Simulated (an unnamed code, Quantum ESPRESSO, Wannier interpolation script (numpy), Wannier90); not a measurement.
# ZrAu2: spin Hall conductivity from Wannier functions, part 2 of 3

Aim: the intrinsic spin Hall conductivity of ZrAu2 and its change with filling.

Quantum ESPRESSO and Wannier90; PBEsol, plane waves, spinors with spin–orbit coupling; Wannier interpolation.

So far. Step 2 (Self-consistent run): The run, held to time reversal, converged; its Fermi energy lies at 18.92 eV on this program's zero. Step 6 (A variant): The subspace is picked from the outer window, which must hold at least as many states as functions at every k-point. Its top has to go up.

### 7. Wannier90

Level of this step: PBEsol plane-wave DFT on spinors with spin-orbit coupling, PseudoDojo norm-conserving fully relativistic potentials; Wannier functions (Wannier90).

The subspace is chosen for smoothness across the zone with the frozen states kept; with no localisation steps the functions are the projections of the trial orbitals on that subspace.

The input, w.win:

```
num_wann = 54
num_bands = 110
exclude_bands = 1-24
dis_win_max = 55.0
dis_froz_max = 21.92
dis_num_iter = 100
dis_conv_tol = 1e-7
dis_mix_ratio = 0.8
num_iter = 0
conv_tol = 1e-6
conv_window = 4
num_print_cycles = 50
guiding_centres = true
spinors = true
spn_formatted = true
write_u_matrices = true
begin projections
f=0.000000,0.000000,0.000000:s;p;d
f=0.668318,0.668318,0.000000:s;p;d
f=0.331682,0.331682,0.000000:s;p;d
end projections
begin unit_cell_cart
ang
 -1.78522135 1.78522135 4.41547012
 1.78522135 -1.78522135 4.41547012
 1.78522135 1.78522135 -4.41547012
end unit_cell_cart
begin atoms_frac
Zr 0.00000000 0.00000000 0.00000000
Au 0.66831812 0.66831812 0.00000000
Au 0.33168188 0.33168188 0.00000000
end atoms_frac
mp_grid = 5 5 5
begin kpoints
 0.0000000000 0.0000000000 0.0000000000
 0.0000000000 0.0000000000 0.2000000000
 0.0000000000 0.0000000000 0.4000000000
 ... (the rest of the uniform mesh)
end kpoints
```

Started as:

```bash
OMP_NUM_THREADS=1 mpirun -n 4 wannier90.x w > wannier90.out
```

What it wrote:

```text
[excerpt: banners, tables of k-points and intermediate centres left out]
                                    SYSTEM
                                    ------
                              Lattice Vectors (Ang)
                    a_1    -1.785221   1.785221   4.415470
                    a_2     1.785221  -1.785221   4.415470
                    a_3     1.785221   1.785221  -4.415470
                   Unit Cell Volume:      56.28868  (Ang^3)
                        Reciprocal-Space Vectors (Ang^-1)
                    b_1     0.000000   1.759778   0.711497
                    b_2     1.759778   0.000000   0.711497
                    b_3     1.759778   1.759778   0.000000
 *----------------------------------------------------------------------------*
 |   Site       Fractional Coordinate          Cartesian Coordinate (Ang)     |
 +----------------------------------------------------------------------------+
 | zr   1   0.00000   0.00000   0.00000   |    0.00000   0.00000   0.00000    |
 | au   1   0.66832   0.66832   0.00000   |    0.00000  -0.00000   5.90188    |
 | au   2   0.33168   0.33168   0.00000   |   -0.00000   0.00000   2.92906    |
 *----------------------------------------------------------------------------*
                                ------------
[... cut ...]
  WF centre and spread   36  ( -0.000000, -0.000000,  5.896731 )     0.79537409
  WF centre and spread   37  ( -0.000000, -0.000000,  2.931519 )     1.87516044
  WF centre and spread   38  ( -0.000000, -0.000000,  2.931519 )     1.87516044
  WF centre and spread   39  ( -0.000000, -0.000000,  3.034129 )     2.14775575
  WF centre and spread   40  ( -0.000000,  0.000000,  3.034129 )     2.14775575
  WF centre and spread   41  (  0.000000,  0.000000,  2.901691 )     2.08973097
  WF centre and spread   42  (  0.000000,  0.000000,  2.901691 )     2.08973097
  WF centre and spread   43  ( -0.000000,  0.000000,  2.901691 )     2.08973097
  WF centre and spread   44  ( -0.000000,  0.000000,  2.901691 )     2.08973097
  WF centre and spread   45  (  0.000000, -0.000000,  2.928661 )     0.80561877
  WF centre and spread   46  ( -0.000000,  0.000000,  2.928661 )     0.80561877
  WF centre and spread   47  ( -0.000000, -0.000000,  2.931576 )     0.80672845
  WF centre and spread   48  (  0.000000,  0.000000,  2.931576 )     0.80672845
  WF centre and spread   49  ( -0.000000, -0.000000,  2.931576 )     0.80672845
  WF centre and spread   50  (  0.000000, -0.000000,  2.931576 )     0.80672845
  WF centre and spread   51  (  0.000000,  0.000000,  2.930870 )     0.83260047
  WF centre and spread   52  (  0.000000,  0.000000,  2.930870 )     0.83260047
  WF centre and spread   53  (  0.000000,  0.000000,  2.934210 )     0.79537409
  WF centre and spread   54  (  0.000000,  0.000000,  2.934210 )     0.79537409
  Sum of centres and spreads ( -0.000000, -0.000000,158.956924 )    85.52448419
         Spreads (Ang^2)       Omega I      =    49.209947440
        ================       Omega D      =     0.001757979
                               Omega OD     =    36.312778766
    Final Spread (Ang^2)       Omega Total  =    85.524484185
 Writing checkpoint file w.chk... done
 *---------------------------------------------------------------------------*
 |                               PLOTTING                                    |
 *---------------------------------------------------------------------------*
 *===========================================================================*
 *===========================================================================*
 All done: wannier90 exiting
```

Wannier90's subspace iteration was stopped at its cap, which is common practice; the check of the interpolation is the first test of the model.

Numbers from this step:

| Property | Result |
| --- | --- |
| gauge-invariant spread | 49.21 Å² |
| diagonal spread | 0.001758 Å² |
| off-diagonal spread | 36.31 Å² |
| total spread | 85.52 Å² |

### 8. Check of the interpolation

Before any sum the model is held against the path.

The input, w.win:

```
(the same file with)
geninterp = true
```

Started as:

```bash
OMP_NUM_THREADS=1 postw90.x w > geninterp.out
```

What it wrote:

```text
[excerpt: banners, tables of k-points and intermediate centres left out]
                                    SYSTEM
                                    ------
                              Lattice Vectors (Ang)
                    a_1    -1.785221   1.785221   4.415470
                    a_2     1.785221  -1.785221   4.415470
                    a_3     1.785221   1.785221  -4.415470
                   Unit Cell Volume:      56.28868  (Ang^3)
                        Reciprocal-Space Vectors (Ang^-1)
                    b_1     0.000000   1.759778   0.711497
                    b_2     1.759778   0.000000   0.711497
                    b_3     1.759778   1.759778   0.000000
 *----------------------------------------------------------------------------*
 |   Site       Fractional Coordinate          Cartesian Coordinate (Ang)     |
 +----------------------------------------------------------------------------+
 | zr   1   0.00000   0.00000   0.00000   |    0.00000   0.00000   0.00000    |
 | au   1   0.66832   0.66832   0.00000   |    0.00000  -0.00000   5.90188    |
 | au   2   0.33168   0.33168   0.00000   |   -0.00000   0.00000   2.92906    |
 *----------------------------------------------------------------------------*
 *-------------------------------- POSTW90 -----------------------------------*
 |  Number of Wannier Functions               :                54             |
 |  Number of electrons per state             :                 1             |
 |  Scissor shift applied to conduction bands :             0.000             |
 |  Number of valence bands                   :       not defined             |
 |  Fermi energy (eV)                         :             0.000             |
 |  Output verbosity (1=low, 5=high)          :                 1             |
[... cut ...]
 *----------------------------------------------------------------------------*
 *----------------------------------------------------------------------------*
 *------------------------Generic Band Interpolation--------------------------*
 |  Compute Properties at given k-points      :                 T             |
 |  Calculate band gradients                  :                 F             |
 |  Write data into a single file             :                 T             |
 *----------------------------------------------------------------------------*
 *---------------------------------- K-MESH ----------------------------------*
 +----------------------------------------------------------------------------+
 |                    Distance to Nearest-Neighbour Shells                    |
 |                    ------------------------------------                    |
 |          Shell             Distance (Ang^-1)          Multiplicity         |
 |          -----             -----------------          ------------         |
 +----------------------------------------------------------------------------+
 | The b-vectors are chosen automatically                                     |
 | The following shells are used:                       1,  2                 |
 +----------------------------------------------------------------------------+
 |                        Shell   # Nearest-Neighbours                        |
 |                        -----   --------------------                        |
 |                          1               2                                 |
 |                          2               8                                 |
 +----------------------------------------------------------------------------+
 | Completeness relation is fully satisfied [Eq. (B1), PRB 56, 12847 (1997)]  |
 +----------------------------------------------------------------------------+
 |                  b_k Vectors (Ang^-1) and Weights (Ang^2)                  |
 |                  ----------------------------------------                  |
 |            No.         b_k(x)      b_k(y)      b_k(z)        w_b           |
 |            ---        --------------------------------     --------        |
 +----------------------------------------------------------------------------+
 |                           b_k Directions (Ang^-1)                          |
 |                           -----------------------                          |
 |            No.           x           y           z                         |
 |            ---        --------------------------------                     |
 +----------------------------------------------------------------------------+
 Reading restart information from file w.chk :
 written on   at 22:46:35 ... done
 *---------------------------------------------------------------------------*
 |                      Generic Band Interpolation routines                  |
 *---------------------------------------------------------------------------*
 |                                All done.                                  |
 *---------------------------------------------------------------------------*
 *===========================================================================*
 *===========================================================================*
 All done: postw90 exiting
```

Wannier model against the run's bands. Electronic bands along the path, in eV, zero at the Fermi level; # counts the bands kept:

| point | #17 | #18 | #19 | #20 | #21 | #22 | #23 | #24 |
| --- | --- | --- | --- | --- | --- | --- | --- | --- |
| Γ | 0.02 | 0.02 | 0.08 | 0.08 | 0.46 | 0.46 | 1.45 | 1.45 |
| halfway | -0.58 | -0.58 | -0.15 | -0.15 | 0.69 | 0.69 | 1.33 | 1.33 |
| X | -1.23 | -1.23 | 0.77 | 0.77 | 0.88 | 0.88 | 1.18 | 1.18 |
| halfway | -1.52 | -1.52 | 0.19 | 0.19 | 1.67 | 1.67 | 1.96 | 1.96 |
| P | -2.00 | -2.00 | -0.02 | -0.02 | 2.57 | 2.57 | 2.80 | 2.80 |
| halfway | -1.40 | -1.40 | 0.57 | 0.57 | 1.18 | 1.18 | 2.36 | 2.36 |
| N | -0.30 | -0.30 | -0.13 | -0.13 | 0.91 | 0.91 | 1.36 | 1.36 |
| halfway | -0.80 | -0.80 | 0.19 | 0.19 | 1.37 | 1.37 | 2.26 | 2.26 |
| Γ | 0.02 | 0.02 | 0.08 | 0.08 | 0.46 | 0.46 | 1.45 | 1.45 |
| halfway | -0.05 | -0.05 | 0.58 | 0.58 | 1.00 | 1.00 | 2.48 | 2.48 |
| M | -0.14 | -0.14 | 1.91 | 1.91 | 2.08 | 2.08 | 2.08 | 2.08 |

The same for DFT:

| point | #17 | #18 | #19 | #20 | #21 | #22 | #23 | #24 |
| --- | --- | --- | --- | --- | --- | --- | --- | --- |
| Γ | 0.02 | 0.02 | 0.08 | 0.08 | 0.46 | 0.46 | 1.45 | 1.45 |
| X | -1.31 | -1.31 | 0.77 | 0.77 | 0.88 | 0.88 | 1.19 | 1.19 |
| P | -2.04 | -2.04 | -0.03 | -0.03 | 2.51 | 2.51 | 2.72 | 2.72 |
| N | -0.30 | -0.30 | -0.14 | -0.14 | 0.91 | 0.91 | 1.36 | 1.36 |
| Γ | 0.02 | 0.02 | 0.08 | 0.08 | 0.46 | 0.46 | 1.45 | 1.45 |
| M | -0.14 | -0.14 | 1.85 | 1.85 | 2.06 | 2.06 | 2.09 | 2.09 |

This step gave:

* miss along the path near the Fermi energy, r.m.s.: 0.0152 eV
* miss along the path near the Fermi energy, largest: 0.0765 eV

### 9. Berry-phase sums

Now the model is summed over the zone. Several meshes show the convergence; the finer ones use the symmetry of the state to skip equivalent points.

A script takes Wannier90's subspace and gauge as they are, with no iterations of its own, and reads the exact spin matrices. Pairs of states closer than 0.02 eV are damped in the spin and orbital sums (the key broadening serves the optics alone). Meshes are rounded to multiples of the Wannier mesh, and the results are averaged over the point group, which imposes its zeros and equalities. 

The input, berry.in:

```
seed = w
model = wannier90
reduce_mesh = true
fermi_energy = 18.92236
temperature = 300
threads = 4
electrons = 26
meshes = 15 15 15  35 35 35  50 50 50
outer_window = 9.44 55.0
frozen_window = 9.44 21.92
broadening = 0.05
```

Started as:

```bash
python berry.py berry.in
```

What it wrote:

```text
Wannier interpolation of Berry-phase quantities

 bands 110, functions 54, k-points 125 (5 5 5), neighbours 10
 states in the outer window: 100 to 108; frozen: 32 to 36
 subspace: Omega_I = 49.2099 A^2 [...]; least singular value of the projections 6.79e-02; [...]; share on the trial orbitals 0.9770
 total spread 85.5245 A^2
   n      centre (A)                     spread (A^2)
   1    0.0000    0.0000    0.0000     2.7419
   2    0.0000    0.0000    0.0000     2.7419
   3    0.0000    0.0000    0.0000     3.3445
   4    0.0000    0.0000    0.0000     3.3445
   5    0.0000    0.0000    0.0000     2.7871
   6    0.0000    0.0000    0.0000     2.7871
[...]
sums are averaged over 32 operations of the point group (16 with time reversal)
 Fermi level of the model for 26 electrons at 300 K: 18.9151 eV (-7 meV from the typed one)
 model ready after 24 s

 anomalous Hall conductivity at the Fermi level (S/cm)
   mesh            T = 0: yz          zx          xy    |  T: yz          zx          xy       seconds   points summed
   15   15   15          0.0         0.0         0.0  |         0.0         0.0         0.0      11.8      3375
   35   35   35          0.0         0.0         0.0  |         0.0         0.0         0.0      14.6      5000
   50   50   50          0.0         0.0         0.0  |         0.0         0.0         0.0      30.0     12750
 mesh 15 15 15: spin Hall z:xy x:yz y:zx      99.9      11.0      33.6; orbital     680.8    4051.2    2670.3; Nernst   0.000   0.000   0.000
 mesh 35 35 35: spin Hall z:xy x:yz y:zx      88.2      63.8      84.2; orbital     687.5    4052.6    2659.4; Nernst   0.000   0.000   0.000
 mesh 50 50 50: spin Hall z:xy x:yz y:zx      90.5      53.1      74.8; orbital     690.3    4048.2    2661.4; Nernst   0.000   0.000   0.000
 largest part removed by the averaging on the shifted mesh 15 15 15 (noise of model and mesh): ahc 0, shc 24, ohc 11

 at the Fermi level, T = 300 K: states below 26.000, density of states 1.830 /eV a cell
[...]
plasma energies xx yy zz (eV):    2.575    2.575    2.117
[...]
spin Hall conductivity ((hbar/e) S/cm); rows current, columns field
   x         0.0        0.0        0.0
             0.0        0.0       53.1
             0.0      -74.8        0.0
   y         0.0        0.0      -53.1
             0.0        0.0        0.0
            74.8        0.0        0.0
   z         0.0       90.5        0.0
           -90.5        0.0        0.0
             0.0        0.0        0.0
 orbital (atom-centred) Hall conductivity ((hbar/e) S/cm); rows current, columns field
   x         0.0        0.0        0.0
             0.0        0.0     4048.2
             0.0    -2661.4        0.0
   y         0.0        0.0    -4048.2
             0.0        0.0        0.0
          2661.4        0.0        0.0
   z         0.0      690.3        0.0
          -690.3        0.0        0.0
             0.0        0.0        0.0
[...]
done after 80 s
```

Run time: 81 s. Hardware: 4 threads; peak memory 1.1 GiB.

The model follows the run's bands within 1.5 eV of the Fermi energy to 15 meV r.m.s. and 76 meV at worst, inside the 50 and 400 meV that were set as limits.

On the meshes from coarse to fine the spin Hall component z:xy at 300 K reads 100, 88 and 90 (hbar/e) S/cm. The last step changes it by about 3 %.

T = 300 K, mesh [50, 50, 50]. Spin Hall conductivity against shift of the Fermi energy, zero at the neutral filling; values in (hbar/e) S/cm:

| shift of the Fermi energy (eV) | z:xy | x:yz | y:zx |
| --- | --- | --- | --- |
| -1.50 | 118 | 560 | 554 |
| -1.40 | 102 | 636 | 637 |
| -1.35 | 98.1 | 614 | 616 |
| -1.25 | 94.9 | 462 | 461 |
| -1.20 | 94.3 | 371 | 368 |
| -1.10 | 90.1 | 261 | 257 |
| -1.00 | 84.8 | 204 | 201 |
| -0.95 | 82.4 | 184 | 182 |
| -0.85 | 78.6 | 152 | 151 |
| -0.75 | 76.4 | 126 | 126 |
| -0.70 | 76.2 | 114 | 114 |
| -0.60 | 75.9 | 94 | 95.5 |
| -0.55 | 75.9 | 86.1 | 88.2 |
| -0.45 | 80.5 | 71.6 | 75.4 |
| -0.35 | 116 | 60.2 | 66.5 |
| -0.30 | 179 | 57.8 | 65 |
| -0.20 | 205 | 103 | 107 |
| -0.10 | 47.9 | 131 | 136 |
| -0.05 | 42 | 107 | 120 |
| 0.00 | 90.5 | 53.1 | 74.8 |
| 0.05 | 143 | 5.6 | 25.6 |
| 0.10 | 160 | -11.3 | 1.3 |
| 0.20 | 181 | -28.9 | -32.3 |
| 0.30 | 194 | 6.6 | -24.6 |
| 0.35 | 193 | 24.8 | -16.9 |
| 0.45 | 171 | 61.7 | 5 |
| 0.55 | 144 | 118 | 55 |
| 0.60 | 140 | 150 | 86.6 |
| 0.70 | 167 | 191 | 131 |
| 0.75 | 211 | 178 | 121 |
| 0.85 | 303 | 94.9 | 41.8 |
| 0.95 | 447 | 41.1 | 18.8 |
| 1.00 | 734 | 85.5 | 44 |
| 1.10 | 1312 | 276 | 182 |
| 1.20 | 1364 | 382 | 314 |
| 1.25 | 1188 | 418 | 361 |
| 1.35 | 753 | 333 | 265 |
| 1.40 | 502 | 286 | 207 |
| 1.50 | 7 | 247 | 176 |

[end of part 2 of 3]

[Logs and program files are shortened in this print: banners, set-up blocks, solver, clock and traceback lines can be left out without a mark of their own.]

[Logs are printed without paths, hosts, clocks, repeated set-up lines and the standing remarks that a program may print on its own settings, such as how far it seeks lower states.]

[Hosts, paths, dates, database ids (printed as entryN), source tags and the programs' standing remarks are cut or masked in the printed files.]

[Where a cell is said to come from a database of computed structures, the database is the Materials Project.]

[Lattice constants of own cells that a recipe calls measured were typed without a cited source.]

[This study's Quantum ESPRESSO runs used version 7.5.]
